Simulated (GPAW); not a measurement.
**CdI2: what the settings do to the optical spectrum**

How far do the settings move the optical read-outs of CdI2? The cell comes from an older database entry, whose edges can differ from later determinations, mostly by under a per cent.

Main program and level: GPAW 26.7.0; DFT, PBE, plane-wave PAW (GPAW data sets), scalar-relativistic, RPA, optical limit.

## 1. Starting point

Symmetry: P-3m1, No. 164, trigonal system. Conventional cell: a = 4.244 Å, b = 4.244 Å, c = 6.859 Å, α = 90.00°, β = 90.00°, γ = 120.00°. Nearest to I lie 3 Cd at 2.99 Å. Nearest to Cd lie 6 I at 2.99 Å. Farther neighbours and most contacts between anions are not listed.

Structure file:

```
I Cd
1.0
     4.24400    0.00000    0.00000
    -2.12200    3.67541    0.00000
     0.00000    0.00000    6.85900
I Cd
2 1
Direct
  0.66667 0.33333 0.75080
  0.33333 0.66667 0.24920
  0.00000 0.00000 0.00000
```

## 2. Ground state

First the ground state: is it a metal or has it a gap?

This step: DFT, PBE, plane-wave PAW (GPAW data sets), scalar-relativistic, ground state (GPAW 26.7.0).

File gs.py:

```python
from ase import Atoms
from ase.dft.bandgap import bandgap
from gpaw import GPAW, PW, FermiDirac

atoms = Atoms(['I', 'I', 'Cd'],
              cell=[[4.244000000022, 0.000000000000, 0.000000000000],
                    [-2.122000000011, 3.675411813681, 0.000000000000],
                    [0.000000000000, 0.000000000000, 6.859000000000]],
              scaled_positions=[[0.666666666667, 0.333333333333, 0.750800000000],
                                [0.333333333333, 0.666666666667, 0.249200000000],
                                [0.000000000000, 0.000000000000, 0.000000000000]],
              pbc=[True, True, True])
atoms.calc = GPAW(mode=PW(500), xc='PBE', kpts={'size': (6, 6, 4), 'gamma': True},
                  occupations=FermiDirac(0.05), maxiter=150, txt='gs.txt')
print('energy (eV)', atoms.get_potential_energy())
print('Fermi level (eV)', atoms.calc.get_fermi_level())
print('valence electrons', atoms.calc.get_number_of_electrons())
print('gap (eV)', bandgap(atoms.calc, output=None)[0])
print('direct gap (eV)', bandgap(atoms.calc, direct=True, output=None)[0])
atoms.calc.write('gs.gpw')
```

Started as:

```sh
$ OMP_NUM_THREADS=1 python gs.py
```

Numbers of over 12 decimals in the logs are rounded to 6 here.

What it wrote:

```text
__  _  _
 | _ |_)|_||  |
 |__||  | ||/\| - 26.7.0

Versions:
  Python: 3.12.14
  ASE:    3.29.0
  Numpy:  2.5.5
  Scipy:  1.18.1
  Libxc:  7.0.0

Input parameters:
  mode=PW(ecut=500.0),
  kpts=MonkhorstPack(size=(6, 6, 4), gamma=True),
  maxiter=150,
  occupations=Occupations(name='fermi-dirac', width=0.05, fixmagmom=False),
  xc=XC(name='PBE')

Diagonalizing LCAO Hamiltonian
Converting LCAO to pw mode

             I
[...]
|         15 |         9.255 |     0.000 |
|         16 |         9.255 |     0.000 |

Gap: 2.404 eV
Transition (v -> c):
  (s=0, k=2, n=12, [0.00, 0.00, 0.50]) -> (s=0, k=23, n=13, [0.50, 0.50, 0.50])
Direct/indirect transitions are different
Direct gap: 2.638 eV
Transition at: (s=0, k=0, n=12, [0.00, 0.00, 0.00])

--- standard output ---
energy (eV) -5.638120
Fermi level (eV) 4.261320
valence electrons 26.0
gap (eV) 2.404470
direct gap (eV) 2.637856
[key lines of the parts left out:]
Converged in 8 steps
Free energy:      -5.638120
dipole moment: (-6.938787, -12.018332, -22.428436)  # |e|*Ang
```

Elapsed: 14 s, on 1 thread of Arm Neoverse V2, shared host; peak memory 0.18 GiB.

Read-outs, printed or worked out from the files:

* energy: -5.638 eV
* Fermi energy: 4.261 eV
* gap on the k-mesh: 2.404 eV
* direct gap on the mesh: 2.638 eV
* electrons: 26

There is a gap, 2.40 eV on this mesh (points off the mesh can give less), so no carriers' term is needed.

## 3. Bands for the response

The response needs many more empty bands than the density does.

This step: DFT, PBE, plane-wave PAW (GPAW data sets), scalar-relativistic, bands at fixed density (GPAW 26.7.0).

File nscf.py:

```python
from ase.dft.bandgap import bandgap
from gpaw import GPAW, FermiDirac

calc = GPAW('gs.gpw').fixed_density(kpts={'size': (9, 9, 5), 'gamma': True}, nbands=69, convergence={'bands': 63},
                                    occupations=FermiDirac(0.001), txt='nscf.txt')
print('gap (eV)', bandgap(calc, output=None)[0])
print('direct gap (eV)', bandgap(calc, direct=True, output=None)[0])
print('top band over the Fermi level (eV)', min(calc.get_eigenvalues(kpt=k)[62] for k in range(len(calc.get_ibz_k_points()))) - calc.get_fermi_level())
calc.write('full.gpw', mode='all')
```

Started as:

```sh
$ OMP_NUM_THREADS=1 python nscf.py
```

What it wrote:

```text
Diagonalizing LCAO Hamiltonian
Converting LCAO to pw mode
convergence criteria:
- Maximum integral of absolute [eigenst]ate change: 4e-08 eV^2 / valence electron
maximum number of iterations: 150

SCF iterations
|iter     |      energy | eigst |  dens |
|iter:   1||             | +3.78 |       |
|iter:   2||             | +2.49 |       |
|iter:   3||             | +1.38 |       |
[...]
|iter:  19||             | -7.11 |       |
|iter:  20||             | -7.38 |       |
|iter:  21||             | -7.59c|       |
SCF steps: 21
  __  _  _
 | _ |_)|_||  |
 |__||  | ||/\| - 26.7.0

Versions:
  Python: 3.12.14
  ASE:    3.29.0
  Numpy:  2.5.5
  Scipy:  1.18.1
  Libxc:  7.0.0

Input parameters:
  mode=PW(ecut=500.0),
  convergence={'bands': 63},
  gpts=array([24, 24, 36]),
  kpts=MonkhorstPack(size=(9, 9, 5), gamma=True),
  maxiter=150,
  nbands=69,
  occupations=Occupations(name='fermi-dirac', width=0.001, fixmagmom=False),
  parallel={},
  xc=XC(name='PBE')

--- standard output ---
gap (eV) 2.364864
direct gap (eV) 2.637856
top band over the Fermi level (eV) 29.774311
```

Elapsed: 4.3 min, on 1 thread; peak memory 0.35 GiB.

Read-outs, printed or worked out from the files:

| Item | Value |
| --- | --- |
| gap on the k-mesh | 2.365 eV |

## 4. Dielectric function, RPA

Transitions between filled and empty bands, summed over the zone, give the optical response, so mesh, band count and broadening shape it.

The induced potential is part of this response.

This step: DFT, PBE, plane-wave PAW (GPAW data sets), scalar-relativistic, RPA, optical limit (GPAW 26.7.0).

File df.py:

```python
from gpaw.response.df import DielectricFunction

df = DielectricFunction('full.gpw', frequencies={'type': 'nonlinear', 'domega0': 0.03, 'omega2': 8},
                        ecut=60,
                        eta=0.1,
                        nbands=63,
                        txt='df.txt')
for direction in ['x', 'z']:
    df.get_dielectric_function(xc='RPA', direction=direction, filename=f'df_{direction}.csv')
```

Started as:

```sh
$ OMP_NUM_THREADS=1 python df.py
```

What it wrote:

```text
Using integrator: PointIntegrator
NonLinearFrequencyDescriptor(from 0.000 to 45.857 eV, 454 points)
Nonperiodic BCs:  [False False False]
Using integrator: PointIntegrator
NonLinearFrequencyDescriptor(from 0.000 to 45.857 eV, 454 points)
Nonperiodic BCs:  [False False False]

Calculating chi0 body with:
    Ground state adapter containing:
    Number of spins: 1
    Number of kpoints: 405
    Number of irreducible kpoints: 50
    Number of completely occupied states: 13
    Number of partially occupied states: 13

    Linear response parametrization:
    q_c: [0.0, 0.0, 0.0]
[...]
Calculating chi0 optical extensions with:
    Ground state adapter containing:
    Number of spins: 1
    Number of kpoints: 405
    Number of irreducible kpoints: 50
    Number of completely occupied states: 13
    Number of partially occupied states: 13

    Linear response parametrization:
    Number of frequency points: 454
    Planewave cutoff: 60.0
    Number of bands: 63
    Number of planewaves: 111
    Broadening (eta): 0.1
Integrating chi0 head and wings.

Symmetries of q_c:
    Direct symmetries (Uq -> q): 12
    Indirect symmetries (TUq -> q): 0
In total 12 allowed symmetries.

50 groups of equivalent kpoints. 87.654321% reduction.

Integral kind: spectral function wings
```

The job ended after 29 s (1 thread; peak memory 0.51 GiB).

Read-outs, printed or worked out from the files:

| Item | Value |
| --- | --- |
| electronic dielectric constant ε∞, mean over x, y and z (by symmetry where fewer were run) | 4.888 |
| main peak of Im epsilon, first axis | 5.882 eV |
| centre of weight of the strongest loss peak in the window | 16.56 eV |

The Im ε has structure finer than the step of the table below, so its rows give means over 0.5 eV, whole bins alone (the curve runs from 0 to 21.9 eV). Peaks (eV: height): E ∥ x 3.98: 6.68, 4.61: 6.66, 5.17: 7.56, 5.87: 9.04; E ∥ z 3.06: 3.61, 6.02: 6.82, 7.79: 4.85, 8.70: 5.26.

Values under the direct gap are tails of Lorentzian lines. Im ε against photon energy; means over each step:

```
photon energy (eV)   E ∥ x   E ∥ z
               0.5  0.0162  0.0122
               1.0  0.0355  0.0272
               1.5  0.0633  0.0507
               2.0   0.116   0.103
               2.5   0.367   0.435
               3.0    1.46    2.45
               3.5    3.35    2.95
               4.0    5.90    1.87
               4.5    5.96    1.30
               5.0    5.73    1.34
               5.5    6.48    3.89
               6.0    7.16    5.85
               6.5    4.93    5.07
               7.0    4.36    4.72
               7.5    4.09    4.32
               8.0    3.63    3.77
               8.5    3.34    4.63
               9.0    2.40    4.30
               9.5    2.38    3.73
              10.0    2.01    2.93
              10.5    1.76    2.17
              11.0    1.50    1.82
              11.5    1.29    1.54
              12.0    1.18    1.15
              12.5    1.16    1.01
              13.0    1.07    1.07
              13.5   0.916   0.919
              14.0   0.916   0.942
              14.5   0.868   0.904
              15.0   0.674   0.889
              15.5   0.577   0.678
              16.0   0.593   0.608
              16.5   0.515   0.520
              17.0   0.571   0.513
              17.5   0.485   0.469
              18.0   0.446   0.462
              18.5   0.455   0.439
              19.0   0.475   0.453
              19.5   0.421   0.419
              20.0   0.388   0.397
              20.5   0.384   0.364
              21.0   0.338   0.372
              21.5   0.327   0.360
```

## 5. ALDA kernel

The adiabatic LDA kernel adds short-range exchange and correlation to the response; in crystals it binds no excitons.

This step: DFT, PBE, plane-wave PAW (GPAW data sets), scalar-relativistic, linear-response TDDFT with the ALDA kernel, optical limit (GPAW 26.7.0).

df.py: that of step 4 with these lines changed.

```diff
@@ -8,2 +8,2 @@
 for direction in ['x', 'z']:
-    df.get_dielectric_function(xc='RPA', direction=direction, filename=f'df_{direction}.csv')
+    df.get_dielectric_function(xc='ALDA', direction=direction, filename=f'df_{direction}.csv')
```

Started as:

```sh
$ OMP_NUM_THREADS=1 python df.py
```

What it wrote:

```text
Using integrator: PointIntegrator
NonLinearFrequencyDescriptor(from 0.000 to 45.857 eV, 454 points)
Nonperiodic BCs:  [False False False]
Using integrator: PointIntegrator
NonLinearFrequencyDescriptor(from 0.000 to 45.857 eV, 454 points)
Nonperiodic BCs:  [False False False]

Calculating chi0 body with:
    Ground state adapter containing:
    Number of spins: 1
    Number of kpoints: 405
    Number of irreducible kpoints: 50
    Number of completely occupied states: 13
    Number of partially occupied states: 13

    Linear response parametrization:
    q_c: [0.0, 0.0, 0.0]
[...]
Calculating chi0 optical extensions with:
    Ground state adapter containing:
    Number of spins: 1
    Number of kpoints: 405
    Number of irreducible kpoints: 50
    Number of completely occupied states: 13
    Number of partially occupied states: 13

    Linear response parametrization:
    Number of frequency points: 454
    Planewave cutoff: 60.0
    Number of bands: 63
    Number of planewaves: 111
    Broadening (eta): 0.1
Integrating chi0 head and wings.

Symmetries of q_c:
    Direct symmetries (Uq -> q): 12
    Indirect symmetries (TUq -> q): 0
In total 12 allowed symmetries.

50 groups of equivalent kpoints. 87.654321% reduction.

Integral kind: spectral function wings
```

The job ended after 39 s (1 thread; peak memory 1.3 GiB).

Read-outs, printed or worked out from the files:

* electronic dielectric constant ε∞, mean over x, y and z (by symmetry where fewer were run): 5.198
* main peak of Im epsilon, first axis: 5.843 eV
* centre of weight of the strongest loss peak in the window: 16.86 eV

The Im ε, E ∥ x has structure finer than the step of the table below, so its rows give means over 0.5 eV, whole bins alone (the curve runs from 0 to 21.9 eV). Peaks (eV: height): base run 3.98: 6.68, 4.61: 6.66, 5.17: 7.56, 5.87: 9.04; ALDA kernel 3.98: 7.80, 5.17: 8.46, 5.87: 9.49.

The runs together, line E ∥ x. Im ε, E ∥ x against photon energy; means over each step:

```
photon energy (eV)  base run  ALDA kernel
               0.5    0.0162       0.0180
               1.0    0.0355       0.0395
               1.5    0.0633       0.0706
               2.0     0.116        0.129
               2.5     0.367        0.406
               3.0      1.46         1.62
               3.5      3.35         3.85
               4.0      5.90         6.88
               4.5      5.96         6.64
               5.0      5.73         6.46
               5.5      6.48         7.25
               6.0      7.16         7.27
               6.5      4.93         5.05
               7.0      4.36         4.39
               7.5      4.09         4.09
               8.0      3.63         3.89
               8.5      3.34         3.45
               9.0      2.40         2.53
               9.5      2.38         2.52
              10.0      2.01         2.05
              10.5      1.76         1.79
              11.0      1.50         1.52
              11.5      1.29         1.28
              12.0      1.18         1.20
              12.5      1.16         1.16
              13.0      1.07         1.07
              13.5     0.916        0.919
              14.0     0.916        0.943
              14.5     0.868        0.855
              15.0     0.674        0.643
              15.5     0.577        0.581
              16.0     0.593        0.577
              16.5     0.515        0.518
              17.0     0.571        0.561
              17.5     0.485        0.462
              18.0     0.446        0.431
              18.5     0.455        0.452
              19.0     0.475        0.460
              19.5     0.421        0.399
              20.0     0.388        0.378
              20.5     0.384        0.362
              21.0     0.338        0.324
              21.5     0.327        0.322
```

ε∞ goes from 4.89 to 5.20, the main peak goes from 5.88 to 5.84 eV and the centre of weight of the strongest loss peak goes from 16.6 to 16.9 eV, at about the same cost with the bands' step included (this step alone took 39 s, against 29 s).

## 6. Outcome

```json
{"electronic dielectric constant ε∞, mean over x, y and z (by symmetry where fewer were run) (RPA)": "4.89", "main peak of Im epsilon, first axis": "5.88 eV", "centre of weight of the strongest loss peak in the window, first axis": "16.6 eV"}
```

**Reading.** ε∞ moves in “ALDA kernel” (+6 %). On the mesh the gap is 2.36 eV and the least direct gap 2.64 eV, so on this mesh the band edges lie at different points. In the base spectrum excitons and phonon-assisted transitions are missing; PBE gaps are as a rule too small, which pulls the onset down and ε∞ up. Spin-orbit coupling is left out although heavy atoms are present. The sum runs over mesh points, so small or evenly spaced maxima can still be ripples of the mesh. In this version of GPAW the matrix elements of the optical limit are incomplete, which can lower ε − 1 by up to a tenth where first-row anions or d states rule, and shift it by more in d metals.

[Machine, clock and banner lines and Python warnings are left out of the logs.]

[Logs are printed without paths, hosts, clocks, repeated set-up lines and the standing remarks that a program may print on its own settings, such as how far it seeks lower states.]

[Hosts, paths, dates, database ids (printed as entryN), source tags and the programs' standing remarks are cut or masked in the printed files.]
